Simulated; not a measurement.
## GePd (Pnma): converging λ and the resistivity

One setting at a time: how far do λ and ρ(300 K) of GePd (Pnma) move? The first relaxation steps of the session are not shown, so no cell shown is the starting entry, unless a step says so.

Main program and level: unnamed code; DFT LDA, scalar-relativistic, plane waves, PAW; PAW set soft_1.

**What experiment says.**

For PdGe (polycrystalline, solid-state reaction), “Strong Electron-Phonon Coupling Superconductivity Induced by a Low-lying Phonon in IrGe” (2018, arxiv:1803.07238) gives, by low-temperature specific heat fit below 6 K: Sommerfeld coefficient γ (normal-state electronic coefficient, per mol formula unit) 1.45 mJ/(mol K²).

## Step 1: The cell after earlier relaxation steps

The structure is orthorhombic, space group Pnma (No. 62). Conventional cell: a = 5.708 Å, b = 3.497 Å, c = 6.179 Å, α = 90.00°, β = 90.00°, γ = 90.00°. Ge has 6 Pd at 2.47 to 2.61 Å nearest. Nearest to Pd lie 6 Ge at 2.47 to 2.61 Å. Farther neighbours are not listed.

## Step 2: Tight relaxation

Residual forces and stress shift phonon frequencies, so the cell is relaxed again, with tight thresholds and the mesh and smearing of this input. Earlier relaxation steps are not shown.

input.yaml

```yaml
crystal:
  lattice:
    - [5.7082241683, 0.0, 0.0]
    - [0.0, 3.4972676302, 0.0]
    - [0.0, 0.0, 6.1786161403]
  atoms:
    - { symbol: Ge, position: [0.8150561279, 0.75, 0.5783931948] }
    - { symbol: Ge, position: [0.1849438721, 0.25, 0.4216068052] }
    - { symbol: Ge, position: [0.6849438721, 0.25, 0.0783931948] }
    - { symbol: Ge, position: [0.3150561279, 0.75, 0.9216068052] }
    - { symbol: Pd, position: [0.9949632787, 0.75, 0.1896685267] }
    - { symbol: Pd, position: [0.0050367213, 0.25, 0.8103314733] }
    - { symbol: Pd, position: [0.5050367213, 0.25, 0.6896685267] }
    - { symbol: Pd, position: [0.4949632787, 0.75, 0.3103314733] }
kpoints:
  mp_grid: { grid: [6, 8, 5] }
hamiltonian:
  xc: lda
  pseudopotentials: { kind: paw, paw: { folder: soft_1 }, xc_functional: pbe }
scf:
  occupations: { method: methfessel_paxton, width: 0.2 }
output:
  forces: true
  stress: true
  eigenvalues: true
relax:
  adjacent_minimum: "off"
  f_tol: 0.001
  max_steps: 60
  cell: { stress_tol: 0.01 }
```

Run with:

```sh
$ dft run input.yaml --threads 8 --pin off --max-ram 20480MiB --backend cpu --events-out ev --progress --plain --runs-dir out
```

Numbers of over 12 decimals in the logs are rounded to 6 here.

Output:

```text
[the first part of the log is left out]
  atom   2  Ge    -0.00031996     0.00000000    -0.00025886
  atom   3  Ge    -0.00031996    -0.00000000     0.00025886
  atom   4  Ge     0.00031996     0.00000000    -0.00025886
  atom   5  Pd    -0.00016210     0.00000000     0.00035368
  atom   6  Pd     0.00016210    -0.00000000    -0.00035368
  atom   7  Pd     0.00016210    -0.00000000     0.00035368
  atom   8  Pd    -0.00016210     0.00000000    -0.00035368
  max |Σ_I F_I| component: 2.17e-19 eV/Å
--- Stress (GPa, compression-positive) ---
        0.001085      -0.000000      -0.000000
       -0.000000       0.002951       0.000000
       -0.000000       0.000000       0.003385
  P = ⅓ Tr σ = 0.0025 GPa (0.025 kbar)
--- Band table (eV; the first three rows and the last of 60) ---
  k-point 0: bands = ["-68.6392", "-68.6317", "-68.6312", "-68.6237", "-34.5064", "-34.5011", "-34.4891", "-34.4851", "-34.4221", "-34.4209", "-34.4206", "-34.4118", "-34.3995", "-34.3901", "-34.3866", "-34.3763", "-8.4665", "-8.4621", "-8.4498", "-8.4459", "-8.4269", "-8.4149", "-8.4141", "-8.4134", "-8.4131", "-8.4084", "-8.4020", "-8.4008", "-8.3976", "-8.3911", "-8.3898", "-8.3850", "-8.3833", "-8.3832", "-8.3816 [...]
  k-point 1: bands = ["-68.6389", "-68.6339", "-68.6291", "-68.6241", "-34.5056", "-34.5011", "-34.4888", "-34.4858", "-34.4213", "-34.4211", "-34.4209", "-34.4131", "-34.3986", "-34.3910", "-34.3854", "-34.3771", "-8.4659", "-8.4623", "-8.4492", "-8.4460", "-8.4259", "-8.4163", "-8.4137", "-8.4133", "-8.4110", "-8.4089", "-8.4032", "-8.4021", "-8.3979", "-8.3928", "-8.3887", "-8.3842", "-8.3830", "-8.3828", "-8.3825 [...]
  k-point 2: bands = ["-68.6377", "-68.6360", "-68.6269", "-68.6252", "-34.5037", "-34.5018", "-34.4880", "-34.4870", "-34.4214", "-34.4213", "-34.4191", "-34.4160", "-34.3963", "-34.3933", "-34.3825", "-34.3794", "-8.4645", "-8.4631", "-8.4478", "-8.4466", "-8.4232", "-8.4197", "-8.4123", "-8.4104", "-8.4104", "-8.4080", "-8.4064", "-8.4049", "-8.3976", "-8.3958", "-8.3869", "-8.3850", "-8.3828", "-8.3820", "-8.3812 [...]
  k-point 59: bands = ["-68.6310", "-68.6310", "-68.6310", "-68.6310", "-34.4776", "-34.4776", "-34.4776", "-34.4776", "-34.4407", "-34.4407", "-34.4407", "-34.4407", "-34.3947", "-34.3947", "-34.3947", "-34.3947", "-8.4502", "-8.4502", "-8.4502", "-8.4502", "-8.4212", "-8.4212", "-8.4212", "-8.4212", "-8.4003", "-8.4003", "-8.4003", "-8.4003", "-8.3872", "-8.3872", "-8.3872", "-8.3872", "-8.3795", "-8.3795", "-8.379 [...]
--- Relaxed structure (6 steps of the walk, 6 accepted, 1 SCFs on fresh bases) ---
  F+E_penalty+E_count = -44245.55398195 eV   max|allowed force component| = 3.537e-4 eV/Å   (the final SCF, on the basis selected at the relaxed cell)
  cell:  # Å, volume = 123.5217 Å³
    - [5.689214, 0, 0]
    - [0, 3.529815, 9.360576605040382e-19]
    - [0, 1.6537313071207428e-18, 6.150905]
  atoms:
    - { symbol: Ge, position: [0.814556, 0.750000, 0.580282] }
    - { symbol: Ge, position: [0.185444, 0.250000, 0.419718] }
    - { symbol: Ge, position: [0.685444, 0.250000, 0.080282] }
    - { symbol: Ge, position: [0.314556, 0.750000, 0.919718] }
    - { symbol: Pd, position: [0.994769, 0.750000, 0.189443] }
    - { symbol: Pd, position: [0.00523056, 0.250000, 0.810557] }
    - { symbol: Pd, position: [0.505231, 0.250000, 0.689443] }
    - { symbol: Pd, position: [0.494769, 0.750000, 0.310557] }
```

It took 27 s on 8 threads of Arm Neoverse V2, shared host; peak memory 0.94 GiB.

The steps of the relaxation:

```tsv
step	energy less that of the first step (eV)	largest force component (eV/Å)	pressure (GPa)	volume (Å³)
1	0.0000	0.0309	0.16	123.34
2	-0.0010	0.0128	-0.08	123.55
3	-0.0017	0.0129	0.03	123.49
4	-0.0017	0.0044	-0.01	123.54
5	-0.0018	0.0025	-0.01	123.53
6	-0.0018	0.0004	0.00	123.52
7	-0.0018	0.0004	0.00	123.52
```

The log counts 1 steps on a newly chosen plane-wave basis, not all of them marked here; energy and pressure can jump at such steps.

```tsv
conventional cell, symmetrised	before	after	change
a (Å)	5.708	5.689	-0.3 %
b (Å)	3.497	3.530	+0.9 %
c (Å)	6.179	6.151	-0.4 %
volume (Å³/atom)	15.42	15.44	+0.1 %
```

The atoms that moved most (Å, as changes of fractional coordinates times the final cell):

```tsv
atom	dx	dy	dz	length
Ge2	0.003	0.000	-0.012	0.012
Ge1	-0.003	0.000	0.012	0.012
Ge3	0.003	0.000	0.012	0.012
Ge4	-0.003	0.000	-0.012	0.012
```

The relaxed structure:

```cif
data_structure
_symmetry_space_group_name_H-M 'P 1'
_symmetry_Int_Tables_number 1
_cell_length_a 5.6892
_cell_length_b 3.5298
_cell_length_c 6.1509
_cell_angle_alpha 90.000
_cell_angle_beta 90.000
_cell_angle_gamma 90.000
_cell_volume 123.52
loop_
_atom_site_label
_atom_site_type_symbol
_atom_site_fract_x
_atom_site_fract_y
_atom_site_fract_z
_atom_site_occupancy
Ge1 Ge 0.81456 0.75000 0.58028 1
Ge2 Ge 0.18544 0.25000 0.41972 1
Ge3 Ge 0.68544 0.25000 0.08028 1
Ge4 Ge 0.31456 0.75000 0.91972 1
Pd5 Pd 0.99477 0.75000 0.18944 1
Pd6 Pd 0.00523 0.25000 0.81056 1
Pd7 Pd 0.50523 0.25000 0.68944 1
Pd8 Pd 0.49477 0.75000 0.31056 1
```

Numbers from this step:

```yaml
pressure: 0.002474 GPa
volume_per_atom: 15.44 Å³/atom
metallic_on_mesh: yes
gap_on_the_k_mesh: 0 eV
```

The largest force is now 3.5e-4 eV/Å and the largest stress component 0.0034 GPa, small enough for phonons.

## Step 3: Electron–phonon run: k mesh 6×10×5

The k mesh carries the ground state and the response; it alone departs from the middle rung (q 2×2×1, k 4×6×4, scattering 8×12×8, Methfessel–Paxton 0.2 eV or Gaussian 0.15 eV for a magnet, default cutoff).

input.yaml

```yaml
crystal:
  lattice:
    - [5.6892139666, 0.0, 0.0]
    - [0.0, 3.5298154872, 0.0]
    - [0.0, 0.0, 6.1509048775]
  atoms:
    - { symbol: Ge, position: [0.8145564309, 0.75, 0.5802819718] }
    - { symbol: Ge, position: [0.1854435691, 0.25, 0.4197180282] }
    - { symbol: Ge, position: [0.6854435691, 0.25, 0.0802819718] }
    - { symbol: Ge, position: [0.3145564309, 0.75, 0.9197180282] }
    - { symbol: Pd, position: [0.9947694366, 0.75, 0.1894433768] }
    - { symbol: Pd, position: [0.0052305634, 0.25, 0.8105566232] }
    - { symbol: Pd, position: [0.5052305634, 0.25, 0.6894433768] }
    - { symbol: Pd, position: [0.4947694366, 0.75, 0.3105566232] }
kpoints:
  mp_grid: { grid: [6, 10, 5] }
hamiltonian:
  xc: lda
  pseudopotentials: { kind: paw, paw: { folder: soft_1 }, xc_functional: pbe }
scf:
  occupations: { method: methfessel_paxton, width: 0.2 }
output:
  eigenvalues: true
phonons:
  method: dfpt
  qmesh: [2, 2, 1]
  temperatures: { t_max: 1000, t_step: 50 }
  qpath:
    path:
      - [[0.0, 0.0, 0.0], [0.5, 0.0, 0.0], [0.5, 0.5, 0.0], [0.0, 0.5, 0.0], [0.0, 0.0, 0.0], [0.0, 0.0, 0.5], [0.5, 0.0, 0.5], [0.5, 0.5, 0.5], [0.0, 0.5, 0.5], [0.0, 0.0, 0.5]]
      - [[0.5, 0.0, 0.0], [0.5, 0.0, 0.5]]
      - [[0.0, 0.5, 0.0], [0.0, 0.5, 0.5]]
      - [[0.5, 0.5, 0.0], [0.5, 0.5, 0.5]]
    npoints: 10
  electrical_resistivity:
    mesh: [8, 12, 8]
    temperatures: [20.0, 50.0, 80.0, 100.0, 150.0, 200.0, 273.0, 300.0, 400.0, 500.0, 600.0, 800.0]
  superconductivity: { mesh: [8, 12, 8], eliashberg_equations: false }
```

Output:

```text
[...]
Crystal: 8 atoms, lattice volume = 123.522 Å³
Basis set: ecut = 420 eV, 2417 PW (Γ), exchange–correlation on 80×48×96 points (8 copies of the dense FFT grid, shifted against one another)
Bands: 77, of which v1, the nominal top of the filled ones, is band 64 counted from 1 (63 counted from 0)
Symmetry: 8 space group operations
k-points: 72 of 300
[...]
SCF iter   1: F=—  HF=-44260.673935 eV  |F-HF|=—  |Δ(HF+E_count)|=         —  Δρ=2.16e-1  dr2=8.09e1  ethr=3.10e-3  ⟨swp⟩=5.2  Hψ=20138  notcnv=0
[...]
SCF iter  13: F=-44245.562995 eV  HF=-44245.562995 eV  |F-HF|=0.00e0  |Δ(HF+E_count)|=  7.28e-12  S|Δr|=    0.00e0  Δρ=3.80e-8  dr2=2.15e-12  ethr=1.00e-12  ⟨swp⟩=11.5  Hψ=26000  notcnv=0
SCF 1 converged in 13 iterations: F = -44245.562995 eV  dr2 = 2.15e-12
[...]
phonons: the bands overlap, so this run is a metal and interpolates without the dipole-dipole term. If the crystal is really an insulator or semiconductor, its LO-TO splitting is missing
NSCF: frozen V_eff on 72 k-points
WARN: eigensolver did not converge (k=30): 1 band(s) unlocked after 20 sweeps at ethr=2.41e-12 eV (storage-precision floor; scheduled 1.00e-12 eV) (lowest unlocked band 76, counted from 0; max residual 4.08e-6 eV among the unlocked bands, 4.08e-6 eV over every band; other slots of this pass that fall short are told together in one closing line; warning suppressed until the next SCF loop or pass starts)
[...]
DFPT response loops at q = (0, 0, 0) (fractional): preconditioner auto → Kerker (q_TF=auto, 2.745 Å⁻¹) (partly filled bands, converged f_vac=0.000); β = 1.00, the filter's whole step (`scf.mixing.beta` (0.50) is not read by the response loops under this deck's `scf.mixing.preconditioner`; to damp them name `kerker` or `kerker_dos`, under which they read `scf.mixing.beta`, and type it under 1.00, their step now; both keys bind the ground state too); Broyden in place of MSR1
[...]
SCF iter   1: F=—  HF=-44260.673935 eV  |F-HF|=—  |Δ(HF+E_count)|=         —  Δρ=2.16e-1  dr2=8.09e1  ethr=3.10e-3  ⟨swp⟩=5.2  Hψ=20138  notcnv=0
[...]
SCF iter  13: F=-44245.562995 eV  HF=-44245.562995 eV  |F-HF|=0.00e0  |Δ(HF+E_count)|=    0.00e0  S|Δr|=    0.00e0  Δρ=3.82e-8  dr2=2.21e-12  ethr=1.00e-12  ⟨swp⟩=2.1  Hψ=10448  notcnv=0
SCF 2 converged in 13 iterations: F = -44245.562995 eV  dr2 = 2.21e-12
[...]
SCF converged after 13 iterations
Stability not checked: this state was not tested for a lower state beside it, because cold or Methfessel-Paxton smearing, or corrected tetrahedra, fill the levels in a way that the test cannot read (fill_not_monotonic; see scf.lower_state_search)
Free energy (F): -44245.562995 eV
[...]
Internal energy: -44245.561958 eV  (E = F + TS)
E sigma→0 (E₀):  -44245.562736 eV
Entropy (-TS):   -0.001037 eV (-0.130 meV/atom)
Fermi energy:    16.595802 eV
Step filling:    the computed levels leave a gap of 0.0252 eV = 0.1 smearing widths at the electron count; against every level under it full and every level over it empty, smearing changes F+E_penalty+E_count by -0.131 meV and its σ→0 estimate by +0.128 meV
[...]
--- Band table (eV; the first three rows and the last of 72) ---
  k-point 0: bands = [... 60 lower, 14.3540, 15.0520, 15.3099, 16.0527, 17.0999, 17.5494, 20.3659, 20.4251, ... 9 higher]
  k-point 1: bands = [... 60 lower, 14.6807, 14.7661, 15.3217, 16.5237, 17.4961, 17.6469, 19.6520, 20.1069, ... 9 higher]
  k-point 2: bands = [... 60 lower, 14.5285, 14.8440, 15.7740, 16.8845, 17.5213, 18.3478, 18.6410, 19.3709, ... 9 higher]
  k-point 71: bands = [... 60 lower, 14.2510, 14.2510, 14.2510, 14.2510, 18.7008, 18.7008, 18.7008, 18.7008, ... 9 higher]
--- Phonons (Γ-DFPT): 6 representative perturbations + reference (Σ response iterations 30) ---
  ASR residual: 1.442e-5 → 0.000e0 eV/Å²; symmetrization residual: 1.068e-6 eV/Å²
  ASR residual per site (eV/Å²): 1.22e-5 1.22e-5 1.22e-5 1.22e-5 1.44e-5 1.44e-5 1.44e-5 1.44e-5
  Γ frequencies (cm⁻¹): 0.00 0.00 0.00 89.40 103.26 118.82 119.75 124.11 125.74 127.20 137.18 163.57 164.54 172.85 173.16 175.95 181.39 190.61 201.38 204.97 226.15 235.24 236.42 249.26
--- Phonons (arbitrary-q DFPT): 4 irreducible q on the 2×2×1 mesh ---
  q = [0.0000, 0.0000, 0.0000] (star 1, of the zone-centre solve; hermiticity 2.25e-7, symmetrization 1.64e-13): -0.00 -0.00 0.00 89.40 103.26 118.82 119.75 124.11 125.74 127.20 137.18 163.57 164.54 172.85 173.16 175.95 181.39 190.61 201.38 204.97 226.15 235.24 236.42 249.26
  q = [0.0000, -0.5000, 0.0000] (star 1, 6 solved perturbations on 96 of 300 k-point pairs; hermiticity 8.43e-8, symmetrization 8.80e-11): 81.57 81.57 95.87 95.87 110.33 110.33 111.59 111.59 123.44 123.44 124.08 124.08 170.83 170.83 172.82 172.82 216.67 216.67 217.79 217.79 224.19 224.19 238.85 238.85
[...]
sum rule: each row above includes the acoustic sum rule's correction from the zone centre's row sums; it moved no ω² by more than (0.21 cm⁻¹)²
  mesh force constants: q→R imaginary residual 0.00e0; ASR residual 1.442e-5 → 0.000e0 eV/Å²; symmetrization residual 5.329e-15 eV/Å²
  interpolated dispersion: 124 rows × 24 modes
  density of states and harmonic sums: on the 12×18×10 q-mesh, interpolated from the force constants of a 2×2×1 supercell (no non-analytic term)
  largest difference from the sums on the solved wave vectors: F 1.75e-1 eV, S 2.40e-4 and C_V 6.45e-5 eV/K
  zero-point energy: 0.229564 eV/cell   skipped modes (ω ≤ 0): 3   left out of the sums: 5.79e-5 of the cell's modes: C_V's classical limit lies that fraction below 3 k_B per atom; for a crystal, a wire or a layer, F and S can be off by more, and a phonons.interpolated_qmesh denser along its periods is the remedy for the sampling
--- Electrical resistivity: potentials and phonons of a 2×2×1 supercell ---
  scattering by harmonic phonons alone, with no dipole-dipole term; scattering by other electrons, impurities, surfaces and spin disorder is left out, and so is spin–orbit coupling
  the resistivity is that of a variational response, whose dependence on the energy is improved iteratively
  at the Fermi level of each mesh (of a tensor a third of its trace):
           mesh   spin    states/(eV spin)  plasma energy (eV)         λ      λ_tr    ħω_log (meV)
         8×12×8                     1.0158              5.0558    0.2775    0.3067          14.098
          4×6×4                     0.9082              4.7570    0.2487    0.2669          14.177
  resistivity on the deck's mesh, µΩ·cm:
     T (K)       trace/3  mesh converged            xx            yy            zz    lowest order   relaxation time
     20.00     2.5565e-2              no     2.0434e-2     2.6039e-2     3.0221e-2       5.4091e-2         2.7827e-2
     50.00     8.7181e-1              no     7.6057e-1     8.6445e-1     9.9040e-1        1.0975e0         8.2063e-1
     80.00      2.4715e0              no      2.2435e0      2.3467e0      2.8244e0        2.7095e0          2.2901e0
    100.00      3.5997e0              no      3.3061e0      3.3675e0      4.1255e0        3.8230e0          3.3382e0
    150.00      6.3302e0              no      5.8878e0      5.8257e0      7.2770e0        6.5459e0          5.8928e0
    200.00      8.9326e0              no      8.3559e0      8.1698e0      1.0272e1        9.1763e0          8.3328e0
    273.00      1.2611e1              no      1.1861e1      1.1490e1      1.4481e1        1.2922e1          1.1780e1
    300.00      1.3951e1              no      1.3144e1      1.2703e1      1.6007e1        1.4292e1          1.3037e1
    400.00      1.8877e1              no      1.7882e1      1.7171e1      2.1579e1        1.9336e1          1.7654e1
    500.00      2.3782e1              no      2.2632e1      2.1644e1      2.7071e1        2.4374e1          2.2251e1
    600.00      2.8694e1              no      2.7418e1      2.6147e1      3.2518e1        2.9431e1          2.6856e1
    800.00      3.8574e1              no      3.7136e1      3.5259e1      4.3328e1        3.9635e1          3.6120e1
  mean free path at 20 K (of a tensor a third of its trace): 7840 nm by what each carries, 6148 by the Fermi surface alone
  Hall coefficient in a weak field at 20 K (a third of the trace): -1.949e-10 m³/C (as a tensor it moves by 16.4 % between the two finest meshes); by each state's relaxation time: -2.009e-10 m³/C; by a constant relaxation time: -5.940e-11 m³/C
[...]
the resistivity times a path that all electrons share, by the Fermi surface of the deck's mesh alone (a third of the trace): 1.571e-15 Ω·m²
  not converged in the mesh (λ; λ_tr; the resistivity at 20 K by 18.63 %; the resistivity at 50 K by 20.49 %; the resistivity at 80 K by 20.58 %; the resistivity at 100 K by 20.89 %; the resistivity at 150 K by 21.28 %; the resistivity at 200 K by 21.33 %; the resistivity at 273 K by 21.18 %; the resistivity at 300 K by 21.10 %; the resistivity at 400 K by 20.75 %; the resistivity at 500 K by 20.39 %; the resistivity [...]
  vibrations of 4 cells: unjudged by the run; compare a larger repeat
  the changes of the potential over all sites missed a rigid shift's by 0.00 % (the site terms' by 0.05 %)
  between the force constants' wavevectors the phonons are obtained by Fourier interpolation alone: along a vector of fewer than three repeats the shortest translation of the supercell is 6.151 Å, and under 7.500 Å the phonon self-energy is left out by default: enlarge phonons.supercell (under dfpt, phonons.qmesh)
--- Superconductivity: potentials and phonons of a 2×2×1 supercell ---
  pairing by harmonic phonons, in the closed forms alone; spin fluctuations are left out, and so is spin–orbit coupling
           mesh         λ    ħω_log (meV)  μ* declared at (meV)
         8×12×8    0.2775          14.098               16.248
          4×6×4    0.2487          14.177               16.270
  λ by the species' shares of the modes' patterns: Ge 0.1111, Pd 0.1664
  transition temperature on the deck's mesh (K), isotropic and anisotropic, restricted to the Fermi surface (FSR) and over the full bandwidth (FBW), and the last with the density of states resolved in a narrower window:
        μ*   McMillan   Allen–Dynes      iso. FSR      iso. FBW    aniso. FSR    aniso. FBW  narrow window
      0.08      0.099         0.100             -             -             -             -              -
      0.10      0.034         0.035             -             -             -             -              -
      0.12      0.008         0.008             -             -             -             -              -
      0.13      0.003         0.003             -             -             -             -              -
      0.14      0.001         0.001             -             -             -             -              -
      0.16      0.000         0.000             -             -             -             -              -
      0.20      0.000         0.000             -             -             -             -              -
  not judged without the Eliashberg equations: between neighbouring meshes, the two finest first, λ moves by 10.39 %
  vibrations of 4 cells: unjudged by the run; compare a larger repeat
[...]
```

The job ended after 9.8 min (8 threads; peak memory 2.9 GiB; 74 min of CPU time).

Numbers from this step:

| Quantity | Value |
| --- | --- |
| zero-point energy | 0.2296 eV/cell |
| share of imaginary modes in the plain interpolation between solved wavevectors | 0 |
| highest frequency, solved or plainly interpolated | 249.3 cm⁻¹ |
| Debye temperature (second moment) | 304 K |
| resistivity at 300 K | 13.95 μΩ cm, mean of the axes |
| coupling constant λ | 0.2775 |
| density of states at the Fermi level | 1.016 states/eV a spin and cell |
| log mean phonon energy ħω_log | 14.1 meV |
| transport coupling constant λ_tr | 0.3226, 0.3199, 0.2776 (xx, yy, zz) |
| Drude plasma energy | 5.306, 5.354, 4.457 eV (xx, yy, zz) |
| resistivity times mean free path | 13.22, 14.2, 19.7 × 10⁻¹⁶ Ω m² (xx, yy, zz) |
| second-moment phonon energy ħω₂ | 16.25 meV |

[end of part 1 of 5]

[Logs are printed without paths, hosts, clocks, repeated set-up lines and the standing remarks that a program may print on its own settings, such as how far it seeks lower states.]

[Hosts, paths, dates, database ids (printed as entryN), source tags and the programs' standing remarks are cut or masked in the printed files.]
